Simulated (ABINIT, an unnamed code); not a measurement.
# Do two plane-wave codes agree on K2NaAlH6 (Fm-3m)?, part 2 of 2

Wanted: a cross-check of GW on K2NaAlH6 (Fm-3m) between programs and kinds of potentials.

ABINIT 10.8.3 and the unnamed code; LDA and many-body steps on it, plane waves. Known limits of the many-body steps: not at the basis limit; coarse k mesh.

So far. Step 3 (Screening, 2×2×2 mesh, 103 bands, screening to 114.3 eV): Local fields lower ε∞ by 13 %. On a Γ-centred mesh this coarse the value itself is usually too large, while a short band sum pulls it down. Step 4 (ABINIT, norm-conserving, Godby-Needs plasmon pole): The gap on the mesh goes from 2.02 eV to 4.18 eV, a correction of +2.16 eV.

## 6. ABINIT, norm-conserving, contour deformation

This step: G0W0 on LDA, plane waves, norm-conserving pseudopotentials.

Contents of run.abi:

```
acell 3*1.0 Angstrom
rprim 
  0.000000000000 4.014033150000 4.014033150000
  4.014033150000 0.000000000000 4.014033150000
  4.014033150000 4.014033150000 0.000000000000
ntypat 4
znucl 19 11 13 1
natom 10
typat 1 1 2 3 4 4 4 4 4 4
xred 
  0.250000000000 0.250000000000 0.250000000000
  0.750000000000 0.750000000000 0.750000000000
  0.500000000000 0.500000000000 0.500000000000
  0.000000000000 0.000000000000 0.000000000000
  0.219525020000 0.780474980000 0.219525020000
  0.219525020000 0.780474980000 0.780474980000
  0.780474980000 0.219525020000 0.780474980000
  0.780474980000 0.219525020000 0.219525020000
  0.780474980000 0.780474980000 0.219525020000
  0.219525020000 0.219525020000 0.780474980000
pp_dirpath "pseudos"
pseudos "K.upf, Na.upf, Al.upf, H.upf"
ecut 38
ngkpt 2 2 2
nshiftk 1
shiftk 0 0 0
kptopt 1
chksymbreak 0
istwfk *1
occopt 1
irdwfk 1
optdriver 4
nband 103
gwcalctyp 2
ecutsigx 38
symsigma 1
nkptgw 2
kptgw 
  0.5000000000 0.5000000000 0.0000000000
  0.0000000000 0.0000000000 0.0000000000
bdgw 
  17 21
  17 22
ecuteps 4.2
irdscr 1
indata_prefix "in"
outdata_prefix "out"
tmpdata_prefix "tmp"
```

Command:

```bash
> OMP_NUM_THREADS=1 mpirun -n 4 abinit run.abi > log
```

Numbers of over 12 decimals in the logs are rounded to 6 here.

The log of the run:

```text
.Version 10.8.3 of ABINIT. v10.8.2 released Aug 2026.

 Symmetries : space group Fm -3 m (#225); Bravais cF (face-center cubic)
[... echo of the input left out ...]
== DATASET  1 ==================================================================
-   mpi_nproc: 4, omp_nthreads: 1 (-1 if OMP is not activated)

--- !DatasetInfo
iteration_state: {dtset: 1, }
dimensions: {natom: 10, nkpt: 3, mband: 103, nsppol: 1, nspinor: 1, nspden: 1, mpw: 9841, }
cutoff_energies: {ecut:  38.0, pawecutdg:  -1.0, }
electrons: {nelect:   3.60000000E+01, charge:   0.00000000E+00, occopt:   1.00000000E+00, tsmear:   1.00000000E-02, }

 SIGMA: Calculation of the GW corrections

 Based on a program developped by R.W. Godby, V. Olevano, G. Onida, and L. Reining.
 Incorporated in ABINIT by V. Olevano, G.-M. Rignanese, and M. Torrent.
.Using double precision arithmetic ; gwpc =  8

[... cell and pseudopotentials left out ...]
--------------------------------------------------------------------------------

 ==== K-mesh for the wavefunctions ====
 Number of points in the irreducible wedge :     3
[... list of points left out ...]
 Together with 48 symmetry operations and time-reversal symmetry
 yields     8 points in the full Brillouin Zone.

 ==== Q-mesh for screening function ====
 Number of points in the irreducible wedge :     3
[... list of points left out ...]
 Together with 48 symmetry operations and time-reversal symmetry
 yields     8 points in the full Brillouin Zone.

 vcoul_init : cutoff-mode = AUXILIARY_FUNCTION
 q-points for optical limit:   1
     1)      0.000010    0.000020    0.000030
 setmesh: FFT mesh size selected  =    60x   60x   60
          total number of points  =       216000

 Number of electrons calculated from density =   36.0000; Expected =   36.0000
[...]
number of omega for Sigma on real axis              0
 max omega for Sigma on real axis  [eV]           0.00
 zcut for avoiding poles [eV]                     0.10

 EPSILON^-1 parameters (SCR file):
 dimension of the eps^-1 matrix on file            339
 dimension of the eps^-1 matrix used               339
 number of plane-waves for wavefunctions          9841
 number of bands                                   103
 number of q-points in IBZ                           3
 number of frequencies                              24
 number of real frequencies                         16
 number of imag frequencies                          8

 matrix elements of self-energy operator (all in [eV])

 Perturbative Calculation

--- !SelfEnergy_ee
iteration_state: {dtset: 1, }
kpoint     : [   0.500,    0.500,    0.000, ]
spin       : 1
KS_gap     :    3.228
QP_gap     :    5.469
Delta_QP_KS:    2.241
data: !SigmaeeData |
     Band     E0 <VxcDFT>   SigX SigC(E0)      Z dSigC/dE  Sig(E)    E-E0       E
       17  -0.040 -10.253 -13.342   2.047   0.768  -0.302 -11.054  -0.801  -0.840
       17   0.000   0.000   0.000  -0.002   0.000   0.000  -0.002  -0.002  -0.002
       18   1.874 -11.170 -14.166   1.932   0.783  -0.277 -12.003  -0.833   1.041
[...]
--- !SelfEnergy_ee
iteration_state: {dtset: 1, }
kpoint     : [   0.000,    0.000,    0.000, ]
spin       : 1
KS_gap     :    2.510
QP_gap     :    4.587
Delta_QP_KS:    2.077
data: !SigmaeeData |
     Band     E0 <VxcDFT>   SigX SigC(E0)      Z dSigC/dE  Sig(E)    E-E0       E
[...]
22   7.209  -8.631  -3.820  -3.231   0.816  -0.225  -7.341   1.290   8.499
       22   0.000   0.000   0.000  -0.002   0.000   0.000  -0.002  -0.002  -0.002

== END DATASET(S) ==============================================================
================================================================================

 -outvars: echo values of variables after computation  --------
           etotal      0.0000000000E+00
            nband         103
             nkpt           3
          spgroup         225
 [... the other variables as echoed above ...]

 Calculation completed.
```

Numbers from this step:

* G0W0 gap on the points computed: 4.145 eV
* starting gap on the mesh: 2.023 eV
* k of the valence top: 0.5, 0.5, 0
* k of the conduction bottom: 0, 0, 0
* Z at the valence top: 0.783
* Z at the conduction bottom: 0.822
* least direct G0W0 gap on the computed points: 4.588 eV

Against G0W0 in ABINIT (2×2×2 mesh, 103 bands, screening to 114.3 eV, Godby-Needs plasmon pole), the gap moves by −0.034 eV.

## 7. The unnamed code, norm-conserving, Godby-Needs plasmon pole

This step: unnamed code; G0W0 on LDA, plane waves, norm-conserving pseudopotentials.

Now the one-shot GW correction: screening in the RPA, then the self-energy of the levels asked for.

Contents of input.yaml:

```yaml
crystal:
  lattice:
    - [0.0, 4.01403315, 4.01403315]
    - [4.01403315, 0.0, 4.01403315]
    - [4.01403315, 4.01403315, 0.0]
  atoms:
    - { symbol: K, position: [0.25, 0.25, 0.25] }
    - { symbol: K, position: [0.75, 0.75, 0.75] }
    - { symbol: Na, position: [0.5, 0.5, 0.5] }
    - { symbol: Al, position: [0.0, 0.0, 0.0] }
    - { symbol: H, position: [0.21952502, 0.78047498, 0.21952502] }
    - { symbol: H, position: [0.21952502, 0.78047498, 0.78047498] }
    - { symbol: H, position: [0.78047498, 0.21952502, 0.78047498] }
    - { symbol: H, position: [0.78047498, 0.21952502, 0.21952502] }
    - { symbol: H, position: [0.78047498, 0.78047498, 0.21952502] }
    - { symbol: H, position: [0.21952502, 0.21952502, 0.78047498] }
kpoints:
  mp_grid: { grid: [2, 2, 2] }
hamiltonian:
  xc: lda
  pseudopotentials: { kind: nc, accuracy: standard }
scf:
  occupations: { method: fixed }
gw:
  n_empty_bands: 85
  ecut_chi: 114.29
  qp_bands: [v2, c2]
  qp_kpoints: [[0.5, 0.5, 0.0], [0.0, 0.0, 0.0]]
  screening: { model: godby_needs }
  pair_densities: pseudo
  plasmon_pole_fit_frequency: 19.5894
basis:
  ecutwfc: 1034.03
```

Command:

```bash
> dft run input.yaml --threads 4 --pin off --max-ram 7372MiB --backend cpu --events-out ev --progress --plain --runs-dir out
```

The log of the run:

```text
Warning: basis.ecutwfc = 1034.03 eV is below the records' recommended 1197.300995 eV, and the density's cutoff is lower with it unless basis.ecutrho_ratio is high enough to keep the records' density cutoff: compare with a run at a higher cutoff
Engine: dft, aarch64-unknown-linux-gnu
Pseudopotentials: kind: nc
Pseudopotential: K, nc, valence charge 9, recommended cutoff 979.609905 eV (normal), K.nc.paw (PseudoDojo's, or run here from an input of PseudoDojo's; its table is named by hamiltonian.pseudopotentials.accuracy)
Pseudopotential: Na, nc, valence charge 9, recommended cutoff 1197.300995 eV (normal), Na.nc.paw (PseudoDojo's, or run here from an input of PseudoDojo's; its table is named by hamiltonian.pseudopotentials.accuracy)
Pseudopotential: Al, nc, valence charge 3, recommended cutoff 598.650497 eV (normal), Al.nc.paw (PseudoDojo's, or run here from an input of PseudoDojo's; its table is named by hamiltonian.pseudopotentials.accuracy)
Pseudopotential: H, nc, valence charge 1, recommended cutoff 1006.821291 eV (normal), H.nc.paw (PseudoDojo's, or run here from an input of PseudoDojo's; its table is named by hamiltonian.pseudopotentials.accuracy)
Functional definition: SPW92
  exchange = slater_x
  correlation = pw_c
Crystal: 10 atoms, lattice volume = 129.352 Å³
Basis set: ecut = 1034.03 eV, 9841 PW (Γ)
Bands: 28, of which v1, the nominal top of the filled ones, is band 18 counted from 1 (17 counted from 0)
Symmetry: 48 space group operations
Space group: Fm-3m (ITA 225), of the structure as read, at distance tolerance 5.1e-5 Å
k-points: 3 of 8
Non-local potential: K, projectors of the file, l = 0: 2, l = 1: 2, l = 2: 2
Non-local potential: Na, projectors of the file, l = 0: 2, l = 1: 2
Non-local potential: Al, projectors of the file, l = 0: 2, l = 1: 2, l = 2: 2
Non-local potential: H, projectors of the file, l = 0: 2, l = 1: 1
Initial density: superposition of atomic densities (chi_scale 0.1, normalization cell, long waves kept (reshape's long-wave potential 0.01 eV rms))
Initial wavefunctions: pseudopotential atomic-orbital guess
Functional: x = slater, c = lda
SCF iter   1: F=—  HF=-3032.206711 eV  |F-HF|=—  |Δ(HF+E_count)|=         —  Δρ=6.19e-2  dr2=4.95e0  ethr=3.10e-3  ⟨swp⟩=6.0  Hψ=373  notcnv=0  defer=16
preconditioner: auto → none  [insulator: Δε(μ)=3.164 eV  Ē_g=13.892 eV  n_scr=14 (ndim 8)  ℏωp=16.0 eV  f_vac=0.000  ε∞_Penn≈2.3]
SCF iter   2: F=—  HF=-3030.480488 eV  |F-HF|=—  |Δ(HF+E_count)|=    1.73e0  Δρ=1.75e-2  dr2=4.00e-1  ethr=3.10e-3  ⟨swp⟩=2.7  Hψ=147  notcnv=0  defer=21
SCF iter   3: F=—  HF=-3030.349401 eV  |F-HF|=—  |Δ(HF+E_count)|=   1.31e-1  Δρ=2.97e-3  dr2=1.51e-2  ethr=1.11e-3  ⟨swp⟩=2.0  Hψ=100  notcnv=0  defer=21
SCF iter   4: F=—  HF=-3030.346954 eV  |F-HF|=—  |Δ(HF+E_count)|=   2.45e-3  Δρ=1.23e-3  dr2=7.93e-4  ethr=4.19e-5  ⟨swp⟩=3.0  Hψ=123  notcnv=0  defer=22
SCF iter   5: F=—  HF=-3030.347273 eV  |F-HF|=—  |Δ(HF+E_count)|=   3.19e-4  Δρ=2.01e-4  dr2=3.01e-5  ethr=2.20e-6  ⟨swp⟩=2.0  Hψ=102  notcnv=0  defer=21
SCF iter   6: F=—  HF=-3030.347286 eV  |F-HF|=—  |Δ(HF+E_count)|=   1.28e-5  Δρ=2.38e-5  dr2=4.00e-7  ethr=8.36e-8  ⟨swp⟩=2.7  Hψ=128  notcnv=0  defer=20
SCF iter   7: F=-3030.347286 eV  HF=-3030.347286 eV  |F-HF|=1.50e-8  |Δ(HF+E_count)|=   8.42e-8  Δρ=4.75e-6  dr2=2.07e-8  ethr=2.78e-10  ⟨swp⟩=20.0  Hψ=763  notcnv=0
SCF 1 converged in 7 iterations: F = -3030.347286 eV  dr2 = 2.07e-8
NSCF: frozen V_eff on 3 k-points
G₀W₀ screening: q 1/3
[... further progress lines ...]
NSCF: frozen V_eff on 1 k-points
NSCF: frozen V_eff on 1 k-points
SCF converged after 7 iterations
Free energy (F): -3030.347286 eV
Harris-Foulkes:  -3030.347286 eV  (|F-HF|=1.50e-8)
Internal energy: -3030.347286 eV  (E = F + TS)
E sigma→0 (E₀):  -3030.347286 eV
Fermi energy:    2.802932 eV
--- Per-component energies (eV) ---
  E_band       = -439.720504
  E_kinetic    = 1429.410575
  E_local      = -2838.102058  (includes V_loc(G=0)·N_el)
  E_nonlocal   = -175.152531
  E_hartree    = 903.675114
  E_xc         = -607.786551
  E_vxc        = -663.220734  (∫ρ·V_xc dr)
  E_ewald      = -1742.391835
  E_smearing   = -0.000000  (= −TS)
  E_closure    = -0.000000  (closes the sum)
  Σ components = -3030.347286   (vs F -3030.347286, Δ=0.00e0)
--- Band table (eV) ---
  k-point 0: bands = [... 14 lower, 0.1727, 0.1727, 2.3107, 2.3107, 4.7965, 8.1078, 8.1078, 8.1078, ... 6 higher]
  k-point 1: bands = [... 14 lower, 0.4462, 0.4462, 2.0414, 2.0414, 6.0447, 6.6843, 8.4487, 8.4487, ... 6 higher]
  k-point 2: bands = [... 14 lower, 0.3250, 0.3250, 0.8722, 2.8029, 5.9973, 8.0986, 8.0986, 8.2000, ... 6 higher]
--- G₀W₀: ω_p = 19.5894 eV, 8 q-points, 85 empty bands' worth ---
  eigenvalues of the whole cell's RPA ε∞ on this k-mesh (on a slab, of 1 + 4πα/V) = 3.8027, 3.8027, 3.8027; static W/v taken at q = 0 is 0.262974
  GN-PPA: 236526/1007509 pairs with Re ω̃² < 0 across q-mesh
  bands read: the sum over 103 bands ends inside a degenerate multiplet in 1 slot, whose members it reads at an even weight; the widest, k=1: bands 103 to 104 (counted from 1) at 1/2 each
    ik  band        ε_KS         Σx   Σc(E_QP)       V_xc       Z   E_QP_lin       E_QP  E_QP is
     0    17      2.3107   -14.3302     2.4365   -10.7570  0.7894     1.1638     1.1740  root
     0    18      2.3107   -14.3302     2.4365   -10.7570  0.7894     1.1638     1.1740  root
     0    19      4.7965    -4.1967    -3.4018    -8.6281  0.8197     5.8344     5.8261  root
     0    20      8.1078    -3.8221    -3.7299    -8.6312  0.8176     9.1945     9.1870  root
     2    17      0.8722   -13.9829     2.5150   -10.2404  0.7895    -0.3431    -0.3552  root
     2    18      2.8029   -14.8044     2.4748   -11.1583  0.7878     1.6207     1.6317  root
     2    19      5.9973    -3.5087    -3.5732    -8.2680  0.8270     7.1959     7.1834  root
     2    20      8.0986    -4.1896    -3.7765    -9.4161  0.8180     9.5692     9.5486  root
```

Elapsed: 4.1 s, on 4 threads; peak memory 0.64 GiB; 15 s of CPU time.

In the SCF lines HF is the Harris–Foulkes energy and dr2 the Hartree energy of the density residual, in eV; the loop may stop once dr2 is under the threshold and the program's other checks hold. Hψ counts applications of the Hamiltonian.

Numbers from this step:

```
G0W0 gap on the points computed : 4.194 eV
starting gap on the mesh        : 1.994 eV
Z at the valence top            : 0.7878
Z at the conduction bottom      : 0.8197
k of the valence top            : 0, -0.5, -0.5
k of the conduction bottom      : 0, 0, 0
gap by the linearised equation  : 4.214 eV
```

Against G0W0 in ABINIT (2×2×2 mesh, 103 bands, screening to 114.3 eV, Godby-Needs plasmon pole), the gap moves by +0.015 eV.

## 8. The unnamed code, PAW, contour deformation

This step: G0W0 on LDA, plane waves, PAW.

input.yaml, as its differences from that of step 7:

```diff
@@ -20,3 +20,2 @@
   xc: lda
-  pseudopotentials: { kind: nc, accuracy: standard }
 scf:
@@ -28,6 +27,2 @@
   qp_kpoints: [[0.5, 0.5, 0.0], [0.0, 0.0, 0.0]]
-  screening: { model: godby_needs }
-  pair_densities: pseudo
-  plasmon_pole_fit_frequency: 19.5894
-basis:
-  ecutwfc: 1034.03
+  screening: { model: contour_deformation }
```

The log of the run:

```text
[...]
Crystal: 10 atoms, lattice volume = 129.352 Å³
Basis set: ecut = 420 eV, 2565 PW (Γ)
Bands: 28, of which v1, the nominal top of the filled ones, is band 18 counted from 1 (17 counted from 0)
Symmetry: 48 space group operations
[...]
k-points: 3 of 8
[...]
SCF iter   1: F=—  HF=-5068.485341 eV  |F-HF|=—  |Δ(HF+E_count)|=         —  Δρ=8.86e-3  dr2=6.98e-2  ethr=1.77e-3  ⟨swp⟩=4.7  Hψ=343  notcnv=0  defer=18
[...]
SCF iter   6: F=-5068.454249 eV  HF=-5068.454249 eV  |F-HF|=2.41e-9  |Δ(HF+E_count)|=   7.71e-8  Δρ=3.33e-6  dr2=7.90e-9  ethr=2.78e-10  ⟨swp⟩=11.0  Hψ=460  notcnv=0
SCF 1 converged in 6 iterations: F = -5068.454249 eV  dr2 = 7.90e-9
[...]
NSCF: frozen V_eff on 3 k-points
G₀W₀ screening: q 1/3
[... further progress lines ...]
[...]
SCF converged after 6 iterations
Free energy (F): -5068.454249 eV
[...]
Internal energy: -5068.454249 eV  (E = F + TS)
E sigma→0 (E₀):  -5068.454249 eV
Fermi energy:    2.776733 eV
[...]
--- Band table (eV) ---
  k-point 0: bands = [... 14 lower, 0.1544, 0.1544, 2.2847, 2.2847, 4.7773, 8.0766, 8.0766, 8.0766, ... 6 higher]
  k-point 1: bands = [... 14 lower, 0.4276, 0.4276, 2.0171, 2.0171, 6.0226, 6.6623, 8.4204, 8.4204, ... 6 higher]
  k-point 2: bands = [... 14 lower, 0.3067, 0.3067, 0.8481, 2.7767, 5.9698, 8.0774, 8.0774, 8.1760, ... 6 higher]
--- G₀W₀: contour deformation, 6 samples at zero and on the imaginary axis and 1 off it, 8 q-points, 85 empty bands' worth ---
[...]
0    17      2.2847   -14.3791     2.4894   -10.8360  0.7688     1.2128     1.2311  root
     0    18      2.2847   -14.3791     2.4894   -10.8360  0.7688     1.2128     1.2311  root
     0    19      4.7773    -5.3954    -3.4052   -10.0133  0.8067     6.0098     5.9900  root
     0    20      8.0766    -4.4030    -3.7722    -9.3220  0.8005     9.2513     9.2234  root
     2    17      0.8481   -14.1750     2.6486   -10.4724  0.7573    -0.2255    -0.2059  root
     2    18      2.7767   -14.8517     2.5219   -11.2343  0.7697     1.6625     1.6812  root
     2    19      5.9698    -3.8580    -3.6058    -8.6607  0.8135     7.1877     7.1666  root
     2    20      8.0774    -4.6919    -3.8448   -10.0392  0.7983     9.6225     9.5801  root
```

Elapsed: 1.8 s, on 4 threads; peak memory 0.38 GiB.

Numbers from this step:

* G0W0 gap on the points computed: 4.309 eV
* starting gap on the mesh: 2.001 eV
* Z at the valence top: 0.7697
* Z at the conduction bottom: 0.8067
* k of the valence top: 0, -0.5, -0.5
* k of the conduction bottom: 0, 0, 0
* gap by the linearised equation: 4.347 eV

Against G0W0 in ABINIT (2×2×2 mesh, 103 bands, screening to 114.3 eV, contour deformation), the gap moves by +0.164 eV.

## 9. The unnamed code, norm-conserving, contour deformation

This step: G0W0 on LDA, plane waves, norm-conserving pseudopotentials.

input.yaml, as its differences from that of step 8:

```diff
@@ -20,2 +20,3 @@
   xc: lda
+  pseudopotentials: { kind: nc, accuracy: standard }
 scf:
@@ -28 +29,4 @@
   screening: { model: contour_deformation }
+  pair_densities: pseudo
+basis:
+  ecutwfc: 1034.03
```

The log of the run:

```text
[...]
Crystal: 10 atoms, lattice volume = 129.352 Å³
Basis set: ecut = 1034.03 eV, 9841 PW (Γ)
Bands: 28, of which v1, the nominal top of the filled ones, is band 18 counted from 1 (17 counted from 0)
Symmetry: 48 space group operations
[...]
k-points: 3 of 8
[...]
0    19      4.7965    -4.1967    -3.3820    -8.6281  0.8061     5.8603     5.8458  root
     0    20      8.1078    -3.8221    -3.7632    -8.6312  0.8001     9.1766     9.1536  root
     2    17      0.8722   -13.9829     2.6565   -10.2404  0.7575    -0.2351    -0.2137  root
     2    18      2.8029   -14.8044     2.5289   -11.1583  0.7696     1.6663     1.6858  root
     2    19      5.9973    -3.5087    -3.5977    -8.2680  0.8134     7.1786     7.1588  root
     2    20      8.0986    -4.1896    -3.8164    -9.4161  0.7980     9.5455     9.5088  root
[key lines of the parts left out:]
SCF converged after 7 iterations
Free energy (F): -3030.347286 eV
Fermi energy:    2.802932 eV
```

It took 3.8 s on 4 threads; peak memory 0.64 GiB.

This step gave:

```
G0W0 gap on the points computed : 4.160 eV
starting gap on the mesh        : 1.994 eV
k of the valence top            : 0, -0.5, -0.5
k of the conduction bottom      : 0, 0, 0
gap by the linearised equation  : 4.194 eV
```

Against G0W0 in ABINIT (2×2×2 mesh, 103 bands, screening to 114.3 eV, contour deformation), the gap moves by +0.015 eV.

## 10. Side by side

Times are wall times on the hardware named with each run, good to a factor of about two.

```tsv
run	mesh	bands	screening cutoff (eV)	DFT gap (eV)	gap on the mesh (eV)	direct (eV)	ε∞ used	time
ABINIT, norm-conserving, Godby-Needs plasmon pole	2×2×2	103	114.3	2.023	4.179	4.628	3.77	-
ABINIT, norm-conserving, contour deformation	2×2×2	103	114.3	2.023	4.145	4.588	3.78	-
unnamed code, norm-conserving, Godby-Needs plasmon pole	2×2×2	103	114.29	1.994	4.194	-	3.80	4.1 s
unnamed code, PAW, contour deformation	2×2×2	103	114.29	2.001	4.309	-	3.80	1.8 s
unnamed code, norm-conserving, contour deformation	2×2×2	103	114.29	1.994	4.160	-	3.80	3.8 s
```

## 11. Summary of results

```json
{"ABINIT, norm-conserving, Godby-Needs plasmon pole": "4.179 eV", "ABINIT, norm-conserving, contour deformation": "4.145 eV", "unnamed code, norm-conserving, Godby-Needs plasmon pole": "4.194 eV", "unnamed code, PAW, contour deformation": "4.309 eV", "unnamed code, norm-conserving, contour deformation": "4.160 eV", "known limits": "not at the basis limit; coarse k mesh"}
```

What this shows: unnamed code, norm-conserving, Godby-Needs plasmon pole lies +0.015 eV from ABINIT, norm-conserving, Godby-Needs plasmon pole; the starts differ by −0.029 eV and the shifts by +0.045 eV. The unnamed code solves the quasiparticle equation for its root while ABINIT linearises it; linearised, the unnamed code gives 4.214 eV, +0.035 eV from ABINIT. The unnamed code, PAW, contour deformation lies +0.164 eV from ABINIT, norm-conserving, contour deformation; the starts differ by −0.022 eV and the shifts by +0.186 eV. The unnamed code solves the quasiparticle equation for its root while ABINIT linearises it; linearised, the unnamed code gives 4.347 eV, +0.202 eV from ABINIT. The unnamed code, norm-conserving, contour deformation lies +0.015 eV from ABINIT, norm-conserving, contour deformation; the starts differ by −0.029 eV and the shifts by +0.044 eV. The unnamed code solves the quasiparticle equation for its root while ABINIT linearises it; linearised, the unnamed code gives 4.194 eV, +0.049 eV from ABINIT. Rows with PAW differ in potentials and in the treatment of core-valence exchange; only pairs with norm-conserving files and the same frequency model test the programs themselves. The unnamed code builds its density on the GW mesh itself and its time holds the whole chain; ABINIT read a density from a denser mesh. Bands and cutoff are finite, so the gap is not at the basis limit. The miss can reach some tenths of an eV and take either sign; the mesh is an error of its own. In the G0W0 runs levels were corrected at 2 k points alone, so a gap called «on the mesh» is the least over those, and an edge elsewhere would be missed. The 2×2×2 mesh is coarse for this cell (its supercell is 11 Å along the shortest edge). The RPA ε∞ on it, from the LDA start, is 3.80; such meshes misread the long-range screening, most where the gap is narrow.

[Paths, hosts, dates, memory and timing lines, banners, echoed tables and standing remarks are left out of the program output.]

[Logs are printed without paths, hosts, clocks, repeated set-up lines and the standing remarks that a program may print on its own settings, such as how far it seeks lower states.]

[Runs of the session that timed out or met a known fault of the program may be left out.]

[Hosts, paths, dates, database ids (printed as entryN), source tags and the programs' standing remarks are cut or masked in the printed files.]

[G0W0 gaps are taken among the corrected bands and points alone; a level outside them can change the order at an edge.]

[Where the unnamed code stands beside ABINIT at settings called matched, ABINIT's density can come from a denser mesh and the files from another edition; pairs whose starting gaps differed by over 0.03 eV were left out, so agreement reads better than it is.]
